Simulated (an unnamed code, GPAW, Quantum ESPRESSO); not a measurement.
# The (100) face of CsCl-type TiAl (slab Ti2Al3): surface electronic structure

How far below the vacuum do the levels of the (100) face of CsCl-type TiAl (slab Ti2Al3) lie, and where along the normal do they sit?

Method: DFT, LDA, plane-wave PAW, default files, scalar-relativistic, in the first sound run; inputs show where later runs differ, in the unnamed code, Quantum ESPRESSO 7.5 and GPAW 26.7.0.

### 1. The starting structure

It takes space group Pm-3m (No. 221, cubic). Conventional cell: a = 3.179 Å, b = 3.179 Å, c = 3.179 Å, α = 90.00°, β = 90.00°, γ = 90.00°. Nearest to Ti lie 8 Al at 2.75 Å. Nearest to Al lie 8 Ti at 2.75 Å. Farther neighbours are not listed.

As a file:

```cif
data_structure
_symmetry_space_group_name_H-M 'Pm-3m'
_symmetry_Int_Tables_number 221
_cell_length_a 3.1791
_cell_length_b 3.1791
_cell_length_c 3.1791
_cell_angle_alpha 90.000
_cell_angle_beta 90.000
_cell_angle_gamma 90.000
_cell_volume 32.13
loop_
_atom_site_label
_atom_site_type_symbol
_atom_site_symmetry_multiplicity
_atom_site_Wyckoff_symbol
_atom_site_fract_x
_atom_site_fract_y
_atom_site_fract_z
_atom_site_occupancy
Ti1 Ti 1 a 0.00000 0.00000 0.00000 1
Al1 Al 1 b 0.50000 0.50000 0.50000 1
```

### 2. The crystal that the slab is cut from

The crystal itself, as given and without relaxation, is the reference for what the surface changes.

The input, input.yaml:

```yaml
crystal:
  lattice:
    - [3.179064, 0.0, 0.0]
    - [0.0, 3.179064, 0.0]
    - [0.0, 0.0, 3.179064]
  atoms:
    - { symbol: Ti, position: [0.0, 0.0, 0.0] }
    - { symbol: Al, position: [0.5, 0.5, 0.5] }
kpoints:
  mp_grid: { grid: [12, 12, 12] }
scf:
  occupations: { method: fermi_dirac, width: 0.05 }
  n_extra_bands: 12
hamiltonian:
  xc: lda
  pseudopotentials: { kind: paw }
output:
  forces: true
  stress: true
  efg: { contact_densities: true }
  dos:
    projected: true
    de: 0.05
    e_range: [-30, 12]
    nscf_kmesh: { grid: [18, 18, 18] }
```

Launch:

```
dft run input.yaml --threads 8 --pin off --max-ram 14336MiB --backend cpu --events-out ev --progress --plain --runs-dir out
```

Numbers of over 12 decimals in the logs are rounded to 6 here.

What it wrote:

```text
scf.n_extra_bands = 12 over 8 filled bands (N_el = 15.0): the run solves 20 bands
Engine: dft, aarch64-unknown-linux-gnu
Pseudopotentials: kind: paw
Pseudopotential: Ti, paw, valence charge 12, recommended cutoff 420 eV (normal), Ti.paw
Pseudopotential: Al, paw, valence charge 3, recommended cutoff 420 eV (normal), Al.paw
Functional definition: SPW92
  exchange = slater_x
  correlation = pw_c
Crystal: 2 atoms, lattice volume = 32.129 Å³
Basis set: ecut = 420 eV, 619 PW (Γ)
Bands: 20, of which v1, the nominal top of the filled ones, is band 8 counted from 1 (7 counted from 0)
Symmetry: 48 space group operations
Space group: Pm-3m (ITA 221), of the structure as read, at distance tolerance 3.2e-5 Å
k-points: 84 of 1728
Non-local potential: Ti, projectors of the file, l = 0: 3, l = 1: 2, l = 2: 3, l = 3: 1
Non-local potential: Al, projectors of the file, l = 0: 2, l = 1: 2, l = 2: 1
PAW form: soft (Blöchl's): semilocal exchange-correlation on the pseudo side does not see the compensation charge
PAW frozen core: Ti, regenerated for the run's functional, and the local potential with it (the file was generated under x = pbe(κ = 0.804, μ = 0.219515), c = pbe(β = 0.066725))
PAW frozen core: Al, regenerated for the run's functional, and the local potential with it (the file was generated under x = pbe(κ = 0.804, μ = 0.219515), c = pbe(β = 0.066725))
PAW one-centre angular grid: Ti, 590 points (default); XC on 64 Gauss nodes
PAW one-centre angular grid: Al, 110 points (default); XC on 64 Gauss nodes
Initial density: superposition of atomic densities (neutral atoms: chi_scale 0, normalization atom), corrected by the library's trained network
Initial wavefunctions: pseudopotential atomic-orbital guess
Functional: x = slater, c = lda
SCF iter   1: F=—  HF=-2963.721733 eV  |F-HF|=—  |Δ(HF+E_count)|=         —  Δρ=7.86e-3  dr2=3.13e-2  ethr=1.77e-3  ⟨swp⟩=5.0  Hψ=7428  notcnv=0  defer=123
preconditioner: auto → none  [metal: Δε(μ)=0.008 eV  Ē_g=11.732 eV  σ=0.050 eV  W_gap=0.04  n_scr=6 (ndim 8)  ℏωp=17.3 eV  f_vac=0.000  D(μ)=2.78/eV (n_scr^D=32)  sad-step TF]
SCF iter   2: F=—  HF=-2963.718942 eV  |F-HF|=—  |Δ(HF+E_count)|=   2.79e-3  Δρ=5.97e-3  dr2=1.98e-2  ethr=2.09e-4  ⟨swp⟩=1.0  Hψ=2352  notcnv=0  defer=288
SCF iter   3: F=—  HF=-2963.714523 eV  |F-HF|=—  |Δ(HF+E_count)|=   4.42e-3  Δρ=9.52e-4  dr2=3.67e-4  ethr=1.32e-4  ⟨swp⟩=2.0  Hψ=1938  notcnv=0  defer=288
SCF iter   4: F=—  HF=-2963.714467 eV  |F-HF|=—  |Δ(HF+E_count)|=   5.60e-5  Δρ=6.91e-5  dr2=1.03e-6  ethr=2.45e-6  ⟨swp⟩=1.7  Hψ=1471  notcnv=0  defer=288
SCF iter   5: F=—  HF=-2963.714466 eV  |F-HF|=—  |Δ(HF+E_count)|=   1.36e-6  Δρ=1.51e-5  dr2=4.50e-8  ethr=6.89e-9  ⟨swp⟩=2.0  Hψ=1994  notcnv=0  defer=288
SCF iter   6: F=-2963.714466 eV  HF=-2963.714466 eV  |F-HF|=9.90e-10  |Δ(HF+E_count)|=   6.89e-9  Δρ=2.05e-6  dr2=1.27e-9  ethr=3.00e-10  ⟨swp⟩=5.4  Hψ=6581  notcnv=0
SCF 1 converged in 6 iterations: F = -2963.714466 eV  dr2 = 1.27e-9
  greatest PAW one-centre occupation: 0.999 electrons in one spin orbital (limit 2), on the Ti atom at site 0 (counted from 0), in its partial waves of l = 0
NSCF: frozen V_eff on 220 k-points
SCF converged after 6 iterations
Free energy (F): -2963.714466 eV
Harris-Foulkes:  -2963.714466 eV  (|F-HF|=9.90e-10)
Internal energy: -2963.692217 eV  (E = F + TS)
E sigma→0 (E₀):  -2963.703342 eV
Entropy (-TS):   -0.022249 eV (-11.124 meV/atom)
Fermi energy:    11.166006 eV
--- Per-component energies (eV) ---
  E_band       = -163.664256
  E_kinetic    = 296.372001
  E_local      = -1026.233962  (includes V_loc(G=0)·N_el)
  E_nonlocal   = 23.879316
  E_hartree    = 435.059562
  E_xc         = -136.362598
  E_vxc        = -151.400701  (∫ρ·V_xc dr)
  E_paw        = -1442.874488  (= ΣΔE_a)
  E_vpaw       = -176.398660  (= ΣTr[D̂ρ^β])
  E_aug_tail   = 0.000105  (compensation charges beyond the density's cutoff)
  E_ewald      = -1113.913820
  E_core_change = 0.381667  (= ΣΔE_core)
  E_smearing   = -0.022249  (= −TS)
  E_closure    = -0.000000  (closes the sum)
  Σ components = -2963.714466   (vs F -2963.714466, Δ=0.00e0)
--- Forces (eV/Å), atoms counted from 1 ---
  atom   1  Ti    -0.00000000     0.00000000     0.00000000
  atom   2  Al     0.00000000     0.00000000     0.00000000
  max |Σ_I F_I| component: 7.56e-31 eV/Å
--- Stress (GPa, compression-positive) ---
       -5.837134      -0.000000       0.000000
        0.000000      -5.837134       0.000000
        0.000000       0.000000      -5.837134
  P = ⅓ Tr σ = -5.8371 GPa (-58.371 kbar)
--- PAW observables at the nuclei: V_zz in 10²¹ V/m², potentials from the cell's mean, atoms counted from 1 ---
  atom   1  Ti V_zz =    +0.000000   η = 0.0000   by run symmetry: forbidden
            electrostatic potential = -2529.638330 V   contact ρ = 56418.795229 e/Å³
  atom   2  Al V_zz =    +0.000000   η = 0.0000   by run symmetry: forbidden
            electrostatic potential = -1233.243159 V   contact ρ = 9985.858086 e/Å³
--- Band table (eV; the first three rows and the last of 84) ---
  k-point 0: bands = [... 4 lower, 1.9610, 9.7502, 9.7502, 12.9175, 12.9175, 12.9175, 15.5796, 15.5796, ... 8 higher]
  k-point 1: bands = [... 4 lower, 2.0719, 9.6956, 9.7994, 12.7310, 12.7310, 12.9309, 15.1265, 15.8468, ... 8 higher]
  k-point 2: bands = [... 4 lower, 2.4001, 9.4461, 9.9390, 12.3283, 12.3283, 12.9677, 14.3548, 16.4959, ... 8 higher]
  k-point 83: bands = [... 4 lower, 8.0905, 8.0905, 8.0905, 11.7202, 13.9723, 13.9723, 14.1462, 14.1462, ... 8 higher]
```

Elapsed: 2.4 s, on 8 threads of Arm Neoverse N1, shared host; peak memory 0.39 GiB.

This step gave:

- free energy: -2963.7145 eV
- energy at zero smearing: -2963.7033 eV
- smearing term TS: 0.02225 eV
- Fermi energy: 11.17 eV
- symmetry operations: 48
- pressure: -5.837 GPa
- zero of energy: Fermi level
- share of occupied states in no projected shell: 0.0128 of the occupied states in the window
- DOS at the Fermi level: 2.8 states/eV/cell

This run's widths, added to any smearing of the DOS itself: Gaussian 0.1 eV, Lorentzian 0.1 eV plus 0.05 an eV of depth. Intensity against binding energy, zero at the Fermi level; values in % of the maximum within 13 eV:

```csv
binding energy (eV),21.2 eV,150 eV,1253.6 eV,1486.7 eV,5950 eV
-1.0,1.21,1.25,1.69,1.76,0.979
-0.5,2.91,2.97,3.50,3.57,1.70
0.0,62.7,62.8,64.0,63.4,24.1
0.5,49.1,49.3,51.2,50.9,20.9
1.0,49.8,50.8,50.8,49.5,13.8
1.5,58.2,60.9,64.7,63.3,15.9
2.0,38.9,43.0,57.3,58.3,22.6
2.5,37.9,42.1,67.0,71.1,41.3
3.0,27.2,31.0,60.9,66.9,48.9
3.5,12.0,14.3,40.2,46.1,40.9
4.0,9.59,11.4,37.4,43.5,40.1
4.5,10.1,11.9,43.5,51.0,46.9
5.0,13.6,15.7,65.4,77.1,70.3
5.5,11.7,14.3,79.7,95.3,91.1
6.0,7.88,10.5,80.3,97.3,98.7
6.5,4.80,6.84,61.5,75.1,80.6
7.0,3.17,4.77,49.4,60.8,68.6
7.5,2.21,3.45,40.7,50.3,59.2
8.0,1.57,2.50,32.7,40.7,49.5
8.5,1.09,1.72,24.1,30.1,37.6
9.0,0.640,0.971,13.3,16.7,21.0
9.5,0.317,0.445,4.75,5.89,7.15
10.0,0.214,0.286,2.47,3.04,3.55
10.5,0.165,0.215,1.63,1.99,2.27
```

Maxima picked by a test of local sharpness, so broad peaks and shoulders can be missing; peaks within 0.45 eV of a curve's cut are left out. Valence peaks, by row:

```csv
photon energy (eV),binding energy (eV),height (% of the maximum within 13 eV),main shell,its share (%)
21.2,5.1,14,Ti 3d,84.59
21.2,2.7,40.9,Ti 3d,95.3
21.2,1.35,65.12,Ti 3d,98.78
21.2,0.55,49.45,Ti 3d,99.14
21.2,0.15,100,Ti 3d,99.28
150,5.15,16.26,Ti 3d,71.3
150,2.7,45.78,Ti 3d,84.13
150,1.35,67.12,Ti 3d,94.69
150,0.55,49.71,Ti 3d,97.45
150,0.15,100,Ti 3d,98.1
1254,5.8,82.82,Al 3s,78.81
1254,2.75,77.22,Ti 3d,40.46
1254,1.35,67.88,Ti 3d,76.98
1254,0.1,100,Ti 3d,80.23
1487,5.85,100,Al 3s,80.13
1487,2.75,82.96,Ti 3d,34.99
1487,1.35,65.9,Ti 3d,73.69
1487,0.1,98.75,Ti 3d,75.51
5950,5.9,100,Al 3s,80.43
5950,2.8,53.6,Ti 4s,50.89
5950,0.1,36.07,Ti 4s,65.3
```

The spectra weight each projected shell by its atomic cross section (Dirac–Hartree–Slater) and angular factor, for linear light with the analyser at 30° from the polarisation. Broadening, on top of any smearing of the DOS itself: a Gaussian of 0.1 eV and a Lorentzian of 0.1 eV plus 0.05 times the binding energy (full widths), Fermi edge at 20 K. Curves are cut 10 eV under the photon energy, above any shell that the free atom's threshold puts out of reach, or at the lower edge of the window: 10.7 eV at 21.2 eV, 10.7 eV at 150 eV, 10.7 eV at 1253.6 eV, 10.7 eV at 1486.7 eV and 10.7 eV at 5950 eV. Dipole terms alone, which is rough above 3 keV; no background, satellites or final-state effects.

How the area divides among the shells (%):

```csv
shell,21.2 eV,150 eV,1253.6 eV,1486.7 eV,5950 eV
Ti 4s,1.2,1.6,16.5,18.9,36.7
Ti 3d,93.8,85.1,31.2,25.8,3.0
Al 3s,3.5,5.7,42.1,46.0,57.6
Al 3p,1.4,7.4,9.2,8.3,2.2
```

At this lattice the functional leaves a pressure of -5.8 GPa, which narrows the bands against the functional's own equilibrium. At the Fermi level the DOS is 2.80 states/eV a cell, and on the broadened curves Ti 3d holds 84 % of the total there.

### 3. Relaxing the atoms

System of this step: Ti2Al3. The cell holds 5 atoms: 3 Al and 2 Ti. Its edges and angles: a = 3.179 Å, b = 3.179 Å, c = 20.358 Å, α = 90.0°, β = 90.0°, γ = 90.0°. It derives from TiAl. How the cell was made: not stoichiometric; both faces alike. Regions: L1, 1 atom (1 Al); L2, 1 atom (1 Ti); L3, 1 atom (1 Al); rest, 2 atoms (1 Ti and 1 Al). Vacuum lies along c.

The cut or typed positions aren't at rest, and spectra shift with geometry, so the relaxation comes first. 1 atoms are held to stand for the bulk.

The input, input.yaml:

```yaml
crystal:
  lattice:
    - [3.179064, 0.0, 0.0]
    - [0.0, 3.179064, 0.0]
    - [0.0, 0.0, 20.358128]
  atoms:
    - { symbol: Al, position: [0.5, 0.5, 0.65615699] }
    - { symbol: Ti, position: [1.0, 1.0, 0.578078495] }
    - { symbol: Al, position: [0.5, 0.5, 0.5] }
    - { symbol: Ti, position: [1.0, 1.0, 0.421921505] }
    - { symbol: Al, position: [0.5, 0.5, 0.34384301] }
kpoints:
  mp_grid: { grid: [10, 10, 1] }
scf:
  occupations: { method: fermi_dirac, width: 0.05 }
  n_extra_bands: 8
hamiltonian:
  xc: lda
  pseudopotentials: { kind: paw }
output:
  forces: true
  write_potential: true
  volumetric_format: []
relax:
  f_tol: 0.03
  max_steps: 45
  constraints: [{ sites: [2] }]
```

What it wrote:

```text
[...]
Crystal: 5 atoms, lattice volume = 205.748 Å³
Basis set: ecut = 420 eV, 4037 PW (Γ)
Bands: 25, of which v1, the nominal top of the filled ones, is band 17 counted from 1 (16 counted from 0)
Symmetry: 16 space group operations
[...]
k-points: 21 of 100
[...]
SCF iter   1: F=—  HF=-6438.882686 eV  |F-HF|=—  |Δ(HF+E_count)|=         —  Δρ=6.44e-3  dr2=4.85e-1  ethr=1.77e-3  ⟨swp⟩=8.2  Hψ=2854  notcnv=0
[...]
SCF iter   6: F=-6438.842595 eV  HF=-6438.842595 eV  |F-HF|=1.05e-7  |Δ(HF+E_count)|=   1.65e-6  Δρ=1.70e-5  dr2=6.55e-7  ethr=1.80e-8  ⟨swp⟩=9.0  Hψ=3906  notcnv=0
SCF 1 converged in 6 iterations: F = -6438.842595 eV  dr2 = 6.55e-7
[...]
relax step   1: F+E_penalty+E_count = -6438.84259472 eV  Δ(F+E_penalty+E_count) = +0.000e0 eV  max|allowed force component| = 7.738e-1 eV/Å  Δτ_max = 0.0000 Å  (6 SCF iters, dr2 threshold 2.25e-5 eV, accepted)
[...]
iter 1 solved again at ethr=1.04e-3 eV; its pass at ethr=3.10e-3 eV (dr2=3.43e-1 eV) is discarded
[...]
SCF iter   5: F=-6438.997916 eV  HF=-6438.997920 eV  |F-HF|=4.05e-6  |Δ(HF+E_count)|=   5.78e-6  Δρ=8.43e-5  dr2=2.07e-5  ethr=1.13e-7  ⟨swp⟩=10.6  Hψ=4491  notcnv=0
SCF 2 converged in 5 iterations: F = -6438.997916 eV  dr2 = 2.07e-5
relax step   2: F+E_penalty+E_count = -6438.99791592 eV  Δ(F+E_penalty+E_count) = -1.553e-1 eV  max|allowed force component| = 3.201e-1 eV/Å  Δτ_max = 0.1981 Å  (5 SCF iters, dr2 threshold 3.74e-5 eV, accepted)
SCF iter   1: F=—  HF=-6439.064579 eV  |F-HF|=—  |Δ(HF+E_count)|=         —  Δρ=5.30e-3  dr2=4.07e-1  ethr=2.61e-3  ⟨swp⟩=3.7  Hψ=1474  notcnv=0  defer=3
[...]
SCF iter   6: F=-6439.015384 eV  HF=-6439.015377 eV  |F-HF|=7.25e-6  |Δ(HF+E_count)|=   3.07e-5  Δρ=3.57e-5  dr2=2.11e-6  ethr=1.94e-8  ⟨swp⟩=11.8  Hψ=3964  notcnv=0
SCF 3 converged in 6 iterations: F = -6439.015384 eV  dr2 = 2.11e-6
relax step   3: F+E_penalty+E_count = -6439.01538446 eV  Δ(F+E_penalty+E_count) = -1.747e-2 eV  max|allowed force component| = 3.691e-2 eV/Å  Δτ_max = 0.0732 Å  (6 SCF iters, dr2 threshold 6.40e-6 eV, accepted)
SCF iter   1: F=—  HF=-6439.017139 eV  |F-HF|=—  |Δ(HF+E_count)|=         —  Δρ=8.60e-4  dr2=1.04e-2  ethr=3.60e-4  ⟨swp⟩=2.3  Hψ=1121  notcnv=0  defer=6
[...]
SCF iter   6: F=-6439.016080 eV  HF=-6439.016080 eV  |F-HF|=2.84e-7  |Δ(HF+E_count)|=   9.79e-7  Δρ=4.15e-6  dr2=2.39e-8  ethr=3.03e-10  ⟨swp⟩=10.4  Hψ=3383  notcnv=0
SCF 4 converged in 6 iterations: F = -6439.016080 eV  dr2 = 2.39e-8
relax step   4: F+E_penalty+E_count = -6439.01607989 eV  Δ(F+E_penalty+E_count) = -6.954e-4 eV  max|allowed force component| = 4.631e-3 eV/Å  Δτ_max = 0.0132 Å  (6 SCF iters, accepted)
NSCF: frozen V_eff on 21 k-points
the band table was solved once a step of the walk had ended and its energy, with any forces and stress, was formed, with the checks that follow a solve (3285 applications of the Hamiltonian). They found nothing against the state; the energy, forces and stress were not computed again (output.eigenvalues in the input reference)
WARN: The output density's exchange-correlation potential varies sharply where the density is thin. Do not read a vacuum level from v_tot or v_xc, or from such a field of the output density. On a cell that repeats whose density bears no net charge and no dipole along the vacuum's axis use v_es (v_loc + v_h of the components); under efield.dipole_correction with no amplitude use v_es + v_field, which holds any externa [...]
SCF converged after 6 iterations
Free energy (F): -6439.016080 eV
[...]
Internal energy: -6438.963586 eV  (E = F + TS)
E sigma→0 (E₀):  -6438.989833 eV
Entropy (-TS):   -0.052494 eV (-10.499 meV/atom)
Fermi energy:    1.979036 eV
[...]
--- Forces (eV/Å), atoms counted from 1 ---
  atom   1  Al     0.00000000     0.00000000     0.00122419
  atom   2  Ti     0.00000000     0.00000000     0.00463105
  atom   3  Al    -0.00000000    -0.00000000     0.00000000
  atom   4  Ti     0.00000000     0.00000000    -0.00463105
  atom   5  Al     0.00000000     0.00000000    -0.00122419
  max |Σ_I F_I| component: 1.30e-18 eV/Å
--- Band table (eV; the first three rows and the last of 21) ---
  k-point 0: bands = [... 13 lower, 0.6271, 1.1438, 2.3573, 2.3573, 3.0477, 3.2772, 3.2772, 3.3442, ... 4 higher]
  k-point 1: bands = [... 13 lower, 0.5785, 1.1391, 2.0849, 2.3989, 2.9759, 3.2106, 3.2881, 3.4881, ... 4 higher]
  k-point 2: bands = [... 13 lower, 0.4079, 0.9713, 1.6129, 2.5051, 2.5568, 2.9696, 3.1482, 3.3978, ... 4 higher]
  k-point 20: bands = [... 13 lower, 0.2471, 0.4793, 0.4793, 1.2909, 2.3632, 3.1909, 3.3046, 3.7982, ... 4 higher]
--- Relaxed structure (4 steps of the walk, 4 accepted, 0 SCFs on fresh bases) ---
  F+E_penalty+E_count = -6439.01607989 eV   max|allowed force component| = 4.631e-3 eV/Å
  atoms:
    - { symbol: Al, position: [0.5, 0.5, 0.643862] }
    - { symbol: Ti, position: [1.0, 1.0, 0.574775] }
    - { symbol: Al, position: [0.5, 0.5, 0.5] }
    - { symbol: Ti, position: [1.0, 1.0, 0.425225] }
    - { symbol: Al, position: [0.5, 0.5, 0.356138] }
```

Wall time 5.3 s (8 threads); peak memory 0.65 GiB; 37 s of CPU time.

The steps of the relaxation:

```
step  energy less that of the first step (eV)  largest force component (eV/Å)
   1                                   0.0000                          0.7738
   2                                  -0.1553                          0.3201
   3                                  -0.1728                          0.0369
   4                                  -0.1735                          0.0046
```

Forces are held to the 16 operations that the run works with; a distortion that breaks them can't arise in this run.

The atoms that moved most (Å):

```csv
atom,dx,dy,dz,length
Al5,0.000,0.000,0.250,0.250
Al1,0.000,0.000,-0.250,0.250
Ti4,0.000,0.000,0.067,0.067
Ti2,0.000,0.000,-0.067,0.067
```

The relaxed structure:

```cif
data_structure
_symmetry_space_group_name_H-M 'P 1'
_symmetry_Int_Tables_number 1
_cell_length_a 3.1791
_cell_length_b 3.1791
_cell_length_c 20.3581
_cell_angle_alpha 90.000
_cell_angle_beta 90.000
_cell_angle_gamma 90.000
_cell_volume 205.75
loop_
_atom_site_label
_atom_site_type_symbol
_atom_site_fract_x
_atom_site_fract_y
_atom_site_fract_z
_atom_site_occupancy
Al1 Al 0.50000 0.50000 0.64386 1
Ti2 Ti 0.00000 0.00000 0.57477 1
Al3 Al 0.50000 0.50000 0.50000 1
Ti4 Ti 0.00000 0.00000 0.42523 1
Al5 Al 0.50000 0.50000 0.35614 1
```

This step gave:

```yaml
free_energy: -6439.0161 eV
energy_at_zero_smearing: -6438.9898 eV
smearing_term_ts: 0.05249 eV
fermi_energy: 1.979 eV
symmetry_operations: 16
work_function_upper_face: 3.525 eV
work_function_lower_face: 3.525 eV
```

The relaxation ends 35 meV an atom lower, with a largest force component of 0.0046 eV/Å on the free atoms.

[end of part 1 of 8]

[Logs are printed without paths, hosts, clocks, repeated set-up lines and the standing remarks that a program may print on its own settings, such as how far it seeks lower states.]

[Hosts, paths, dates, database ids (printed as entryN), source tags and the programs' standing remarks are cut or masked in the printed files.]

[Maps of the electrostatic potential energy from the unnamed code leave out the sawtooth potential of an applied field or a dipole correction, so their vacuum need not be flat; work functions include it.]
